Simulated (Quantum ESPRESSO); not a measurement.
# Grüneisen parameters and expansion of AlP (F-43m), part 2 of 8

Aim: how the vibrations of AlP shift with volume, and the expansion that follows.

Measurements to reproduce:
- heat capacity C_P per formula unit 42 J/mol/K and bulk modulus 86 GPa near room temperature (given in “High-Throughput Prediction of Finite-Temperature Properties using the Quasi-Harmonic Approximation”, 2016, arXiv:1603.06924)

Quantum ESPRESSO 7.5; DFT LDA, scalar-relativistic, plane waves, GBRV ultrasoft pseudopotentials.

So far. Step 2 (A first coarse run): The start is under -0.86 GPa at this level and looks like an insulator or semiconductor on this mesh.

The database entry behind the starting cell differs from later determinations by our own check (0.1 to 0.3 % short, probably kX units), so it need not match the best structure at ambient conditions.

## 3. Relaxation

The vibrations must be taken about the equilibrium of this functional, not about the starting cell, so the structure is relaxed.

relax.in reads:

```
 &control
    calculation='vc-relax',
    prefix='x',
    outdir='./tmp',
    pseudo_dir='./pseudo',
    tprnfor=.true.,
    tstress=.true.,
    forc_conv_thr=2.0d-05,
    etot_conv_thr=1.0d-07,
    nstep=40,
 /
 &system
    ibrav=0,
    nat=2,
    ntyp=2,
    ecutwfc=40.0,
    ecutrho=240.0,
    occupations='fixed',
    nbnd=6,
 /
 &electrons
    conv_thr=1.0d-11,
    mixing_beta=0.7,
    electron_maxstep=100,
 /
 &ions
 /
 &cell
    press_conv_thr=0.1,
 /
ATOMIC_SPECIES
 Al     26.9815  Al.upf
 P      30.9738  P.upf
CELL_PARAMETERS angstrom
     0.000000000    2.725500000    2.725500000
     2.725500000    0.000000000    2.725500000
     2.725500000    2.725500000    0.000000000
ATOMIC_POSITIONS crystal
 Al     0.000000000   0.000000000   0.000000000
 P      0.250000000   0.250000000   0.250000000
K_POINTS automatic
 6 6 6 0 0 0
```

On the command line:

```sh
$ OMP_NUM_THREADS=1 mpirun -n 8 pw.x -nk 8 -in relax.in > relax.out
```

The program printed:

```text
[banner, memory and clock lines left out]
Program PWSCF v.7.5

     Message from routine setup:
     using ibrav=0 with symmetry is DISCOURAGED, use correct ibrav instead

     G-vector sticks info

     bravais-lattice index     =            0
     lattice parameter (alat)  =       7.2838  a.u.
     unit-cell volume          =     273.2531 (a.u.)^3
     number of atoms/cell      =            2
     number of atomic types    =            2
     number of electrons       =         8.00
     number of Kohn-Sham states=            6
     kinetic-energy cutoff     =      40.0000  Ry
     charge density cutoff     =     240.0000  Ry
     scf convergence threshold =      1.0E-11
     mixing beta               =       0.7000
     number of iterations used =            8  plain     mixing
     energy convergence thresh.=      1.0E-07
     force convergence thresh. =      2.0E-05
     press convergence thresh. =      1.0E-01
     Exchange-correlation=  SLA  PZ   NOGX NOGC
                           (   1   1   0   0   0   0   0)
     nstep                     =           40

     celldm(1)=   7.283834  celldm(2)=   0.000000  celldm(3)=   0.000000
     celldm(4)=   0.000000  celldm(5)=   0.000000  celldm(6)=   0.000000

     crystal axes: (cart. coord. in units of alat)
               a(1) = (   0.000000   0.707107   0.707107 )
               a(2) = (   0.707107   0.000000   0.707107 )
               a(3) = (   0.707107   0.707107   0.000000 )

     reciprocal axes: (cart. coord. in units 2 pi/alat)
               b(1) = ( -0.707107  0.707107  0.707107 )
               b(2) = (  0.707107 -0.707107  0.707107 )
               b(3) = (  0.707107  0.707107 -0.707107 )

     PseudoPot. # 1 for Al read from file:
     ./pseudo/Al.upf
     Pseudo is Ultrasoft + core correction, Zval =  3.0
     Using radial grid of  893 points,  3 beta functions with:
                l(1) =   0
                l(2) =   1
                l(3) =   2
     Q(r) pseudized with  8 coefficients,  rinner =    0.900   0.900   0.900
                                                       0.900   0.900

     PseudoPot. # 2 for P  read from file:
     ./pseudo/P.upf
     Pseudo is Ultrasoft + core correction, Zval =  5.0
     Using radial grid of  903 points,  6 beta functions with:
                l(1) =   0
                l(2) =   0
                l(3) =   1
                l(4) =   1
                l(5) =   2
                l(6) =   2
     Q(r) pseudized with  8 coefficients,  rinner =    1.300   1.300   1.300
                                                       1.300   1.300

     atomic species   valence    mass     pseudopotential
     Al                3.00    26.98150     Al( 1.00)
     P                 5.00    30.97380     P ( 1.00)

     24 Sym. Ops. (no inversion) found

   Cartesian axes

     site n.     atom                  positions (alat units)
         1        Al     tau(   1) = (   0.0000000   0.0000000   0.0000000  )
         2        P      tau(   2) = (   0.3535534   0.3535534   0.3535534  )

     number of k points=    16
                       cart. coord. in units 2pi/alat
        k(    1) = (   0.0000000   0.0000000   0.0000000), wk =   0.0092593
        k(    2) = (   0.1178511   0.1178511  -0.1178511), wk =   0.0740741
        k(    3) = (   0.2357023   0.2357023  -0.2357023), wk =   0.0740741
        k(    4) = (  -0.3535534  -0.3535534   0.3535534), wk =   0.0370370
        k(    5) = (   0.2357023   0.0000000  -0.0000000), wk =   0.0555556
        k(    6) = (   0.3535534   0.1178511  -0.1178511), wk =   0.2222222
        k(    7) = (  -0.2357023  -0.4714045   0.4714045), wk =   0.2222222
        k(    8) = (  -0.1178511  -0.3535534   0.3535534), wk =   0.2222222
        k(    9) = (   0.0000000  -0.2357023   0.2357023), wk =   0.1111111
        k(   10) = (   0.4714045   0.0000000  -0.0000000), wk =   0.0555556
        k(   11) = (  -0.1178511  -0.5892557   0.5892557), wk =   0.2222222
        k(   12) = (  -0.0000000  -0.4714045   0.4714045), wk =   0.1111111
        k(   13) = (  -0.7071068   0.0000000   0.0000000), wk =   0.0277778
        k(   14) = (  -0.2357023  -0.4714045   0.7071068), wk =   0.2222222
        k(   15) = (  -0.1178511  -0.3535534   0.5892557), wk =   0.2222222
        k(   16) = (  -0.7071068   0.2357023   0.0000000), wk =   0.1111111

     Dense  grid:    17153 G-vectors     FFT dimensions: (  36,  36,  36)

     Smooth grid:     9377 G-vectors     FFT dimensions: (  30,  30,  30)

     Initial potential from superposition of free atoms

     starting charge       7.9977, renormalised to       8.0000
     Starting wfcs are    8 randomized atomic wfcs

     per-process dynamical memory:    20.0 Mb

     Self-consistent Calculation

     iteration #  1     ecut=    40.00 Ry     beta= 0.70
     Davidson diagonalization with overlap
     ethr =  1.00E-02,  avg # of iterations =  3.2

     total energy              =     -22.26995050 Ry
     estimated scf accuracy    <       0.09357604 Ry

     iteration #  2     ecut=    40.00 Ry     beta= 0.70
     Davidson diagonalization with overlap
     ethr =  1.17E-03,  avg # of iterations =  2.0

     total energy              =     -22.28998909 Ry
     estimated scf accuracy    <       0.01509502 Ry

     iteration #  3     ecut=    40.00 Ry     beta= 0.70
     Davidson diagonalization with overlap
     ethr =  1.89E-04,  avg # of iterations =  2.9

     total energy              =     -22.29255753 Ry
     estimated scf accuracy    <       0.00043477 Ry

     iteration #  4     ecut=    40.00 Ry     beta= 0.70
     Davidson diagonalization with overlap
     ethr =  5.43E-06,  avg # of iterations =  5.6

     total energy              =     -22.29259196 Ry
     estimated scf accuracy    <       0.00004519 Ry

     iteration #  5     ecut=    40.00 Ry     beta= 0.70
     Davidson diagonalization with overlap
     ethr =  5.65E-07,  avg # of iterations =  3.8

     total energy              =     -22.29261075 Ry
     estimated scf accuracy    <       0.00000094 Ry

     iteration #  6     ecut=    40.00 Ry     beta= 0.70
     Davidson diagonalization with overlap
     ethr =  1.17E-08,  avg # of iterations =  5.0

     total energy              =     -22.29261420 Ry
     estimated scf accuracy    <       0.00000002 Ry

     iteration #  7     ecut=    40.00 Ry     beta= 0.70
     Davidson diagonalization with overlap
     ethr =  2.20E-10,  avg # of iterations =  5.6

     total energy              =     -22.29261423 Ry
     estimated scf accuracy    <          3.2E-09 Ry

     iteration #  8     ecut=    40.00 Ry     beta= 0.70
     Davidson diagonalization with overlap
[...]
Exchange-correlation=  SLA  PZ   NOGX NOGC
                           (   1   1   0   0   0   0   0)

     celldm(1)=   7.283834  celldm(2)=   0.000000  celldm(3)=   0.000000
     celldm(4)=   0.000000  celldm(5)=   0.000000  celldm(6)=   0.000000

     crystal axes: (cart. coord. in units of alat)
               a(1) = (   0.000000   0.704790   0.704790 )
               a(2) = (   0.704790  -0.000000   0.704790 )
               a(3) = (   0.704790   0.704790   0.000000 )

     reciprocal axes: (cart. coord. in units 2 pi/alat)
               b(1) = ( -0.709431  0.709431  0.709431 )
               b(2) = (  0.709431 -0.709431  0.709431 )
               b(3) = (  0.709431  0.709431 -0.709431 )

     PseudoPot. # 1 for Al read from file:
     ./pseudo/Al.upf
     Pseudo is Ultrasoft + core correction, Zval =  3.0
     Using radial grid of  893 points,  3 beta functions with:
                l(1) =   0
                l(2) =   1
                l(3) =   2
     Q(r) pseudized with  8 coefficients,  rinner =    0.900   0.900   0.900
                                                       0.900   0.900

     PseudoPot. # 2 for P  read from file:
     ./pseudo/P.upf
     Pseudo is Ultrasoft + core correction, Zval =  5.0
     Using radial grid of  903 points,  6 beta functions with:
                l(1) =   0
                l(2) =   0
                l(3) =   1
                l(4) =   1
                l(5) =   2
                l(6) =   2
     Q(r) pseudized with  8 coefficients,  rinner =    1.300   1.300   1.300
                                                       1.300   1.300

     atomic species   valence    mass     pseudopotential
     Al                3.00    26.98150     Al( 1.00)
     P                 5.00    30.97380     P ( 1.00)

     24 Sym. Ops. (no inversion) found

   Cartesian axes

     site n.     atom                  positions (alat units)
         1        Al     tau(   1) = (  -0.0000000   0.0000000  -0.0000000  )
         2        P      tau(   2) = (   0.3523952   0.3523952   0.3523952  )

     number of k points=    16
                       cart. coord. in units 2pi/alat
[...]
k(    9) = (   0.0000000  -0.2364769   0.2364769), wk =   0.1111111
        k(   10) = (   0.4729539   0.0000000  -0.0000000), wk =   0.0555556
        k(   11) = (  -0.1182385  -0.5911923   0.5911923), wk =   0.2222222
        k(   12) = (  -0.0000000  -0.4729539   0.4729539), wk =   0.1111111
        k(   13) = (  -0.7094308   0.0000000   0.0000000), wk =   0.0277778
        k(   14) = (  -0.2364769  -0.4729539   0.7094308), wk =   0.2222222
        k(   15) = (  -0.1182385  -0.3547154   0.5911923), wk =   0.2222222
        k(   16) = (  -0.7094308   0.2364769   0.0000000), wk =   0.1111111

     Dense  grid:    16889 G-vectors     FFT dimensions: (  36,  36,  36)

     Smooth grid:     9305 G-vectors     FFT dimensions: (  30,  30,  30)

     Initial potential from superposition of free atoms

     starting charge       7.9977, renormalised to       8.0000
     Starting wfcs are    8 randomized atomic wfcs

     per-process dynamical memory:    28.1 Mb

     Self-consistent Calculation

[...]
total energy              =     -22.29025398 Ry
[...]
iteration #  3     ecut=    40.00 Ry     beta= 0.70
     Davidson diagonalization with overlap
     ethr =  1.74E-04,  avg # of iterations =  2.0

     total energy              =     -22.29267068 Ry
     estimated scf accuracy    <       0.00033235 Ry

     iteration #  4     ecut=    40.00 Ry     beta= 0.70
     Davidson diagonalization with overlap
     ethr =  4.15E-06,  avg # of iterations =  2.4

     total energy              =     -22.29268555 Ry
     estimated scf accuracy    <       0.00001353 Ry

     iteration #  5     ecut=    40.00 Ry     beta= 0.70
     Davidson diagonalization with overlap
     ethr =  1.69E-07,  avg # of iterations =  2.8

     total energy              =     -22.29269043 Ry
     estimated scf accuracy    <       0.00000010 Ry

     iteration #  6     ecut=    40.00 Ry     beta= 0.70
     Davidson diagonalization with overlap
     ethr =  1.19E-09,  avg # of iterations =  6.9

     total energy              =     -22.29269127 Ry
     estimated scf accuracy    <          8.2E-09 Ry

     iteration #  7     ecut=    40.00 Ry     beta= 0.70
     Davidson diagonalization with overlap
     ethr =  1.03E-10,  avg # of iterations =  3.0

     total energy              =     -22.29269127 Ry
     estimated scf accuracy    <          5.1E-10 Ry

     iteration #  8     ecut=    40.00 Ry     beta= 0.70
     Davidson diagonalization with overlap
     ethr =  6.42E-12,  avg # of iterations =  3.0

     total energy              =     -22.29269127 Ry
     estimated scf accuracy    <          3.8E-11 Ry

     iteration #  9     ecut=    40.00 Ry     beta= 0.70
     Davidson diagonalization with overlap
     ethr =  4.73E-13,  avg # of iterations =  3.4

     total energy              =     -22.29269127 Ry
     estimated scf accuracy    <          1.1E-12 Ry

     iteration # 10     ecut=    40.00 Ry     beta= 0.70
     Davidson diagonalization with overlap
     ethr =  1.00E-13,  avg # of iterations =  2.7

     End of self-consistent calculation

          k = 0.0000 0.0000 0.0000 (  1139 PWs)   bands (ev):

[...]
k = 0.1182 0.1182-0.1182 (  1173 PWs)   bands (ev):

[...]
k = 0.2365 0.2365-0.2365 (  1149 PWs)   bands (ev):

[...]
k =-0.3547-0.3547 0.3547 (  1170 PWs)   bands (ev):

[...]
k = 0.2365 0.0000-0.0000 (  1171 PWs)   bands (ev):

[...]
k = 0.3547 0.1182-0.1182 (  1151 PWs)   bands (ev):

[...]
k =-0.2365-0.4730 0.4730 (  1153 PWs)   bands (ev):

[...]
k =-0.1182-0.3547 0.3547 (  1156 PWs)   bands (ev):

[...]
k = 0.0000-0.2365 0.2365 (  1147 PWs)   bands (ev):

[...]
k = 0.4730 0.0000-0.0000 (  1150 PWs)   bands (ev):

[...]
k =-0.1182-0.5912 0.5912 (  1155 PWs)   bands (ev):

[...]
k =-0.0000-0.4730 0.4730 (  1141 PWs)   bands (ev):

    -4.3940  -0.0316   1.3214   3.4579   7.6619  11.2870

          k =-0.7094 0.0000 0.0000 (  1162 PWs)   bands (ev):

    -4.2231  -0.4547   2.8045   2.8045   6.3881   7.2882

          k =-0.2365-0.4730 0.7094 (  1151 PWs)   bands (ev):

    -4.8777   0.4588   2.2048   3.3236   8.7215   9.7028

          k =-0.1182-0.3547 0.5912 (  1152 PWs)   bands (ev):

    -4.3929  -0.1339   1.7408   2.9164   8.9227   9.8374

          k =-0.7094 0.2365 0.0000 (  1166 PWs)   bands (ev):

    -4.1822  -0.1794   1.9654   2.2038   8.1761   9.1713

     highest occupied, lowest unoccupied level (ev):     4.9770    6.3881

!    total energy              =     -22.29269127 Ry
     estimated scf accuracy    <          3.6E-14 Ry

     The total energy is the sum of the following terms:
     one-electron contribution =       3.60375002 Ry
     hartree contribution      =       1.82229313 Ry
     xc contribution           =     -10.19260988 Ry
     ewald contribution        =     -17.52612454 Ry

     convergence has been achieved in  10 iterations

     Forces acting on atoms (cartesian axes, Ry/au):

     atom    1 type  1   force =     0.00000000   -0.00000000    0.00000000
     atom    2 type  2   force =     0.00000000   -0.00000000   -0.00000000

     Total force =     0.000000     Total SCF correction =     0.000000

     Computing stress (Cartesian axis) and pressure

          total   stress  (Ry/bohr**3)                   (kbar)     P=        0.03
   0.00000024   0.00000000   0.00000000            0.03        0.00        0.00
   0.00000000   0.00000024   0.00000000            0.00        0.03        0.00
   0.00000000  -0.00000000   0.00000024            0.00       -0.00        0.03

     XML data file, charge density, pseudopotentials, collected wavefunctions
```

The job ended after 3.5 s (8 MPI ranks of Arm Neoverse V1, shared host).

Step by step:

| step | energy less that of the first step (eV) | largest force (eV/Å) | volume (Å³) |
| --- | --- | --- | --- |
| 1 | 0.0000 | 0.0000 | 40.49 |
| 2 | -0.0008 | 0.0000 | 40.31 |
| 3 | -0.0011 | 0.0000 | 40.09 |
| 4 | -0.0011 | 0.0000 | 40.10 |
| 5 | -0.0010 | 0.0000 | 40.10 |

| conventional cell, symmetrised | before | after | change |
| --- | --- | --- | --- |
| a (Å) | 5.451 | 5.433 | -0.3 % |
| b (Å) | 5.451 | 5.433 | -0.3 % |
| c (Å) | 5.451 | 5.433 | -0.3 % |
| volume (Å³/atom) | 20.25 | 20.05 | -1.0 % |

The relaxed structure:

```
Al P
1.0
     0.00000    2.71657    2.71657
     2.71657    0.00000    2.71657
     2.71657    2.71657    0.00000
Al P
1 1
Direct
  0.00000 0.00000 0.00000
  0.25000 0.25000 0.25000
```

Numbers from this step:

```
volume per atom   : 20.05 Å³
pressure          : 0.003000 GPa
gap on the k-mesh : 1.411 eV
```

After the last step pw.x solved the final cell once more on a basis chosen for it, which moves the energy without moving the atoms.

(Part 2 of 8 ends here.)

[Logs are printed without paths, hosts, clocks, repeated set-up lines and the standing remarks that a program may print on its own settings, such as how far it seeks lower states.]

[Hosts, paths, dates, database ids (printed as entryN), source tags and the programs' standing remarks are cut or masked in the printed files.]

[A step with changed settings may run another functional than the one named; its input shows which.]

[Of the runs on displaced cells, only some may be shown.]
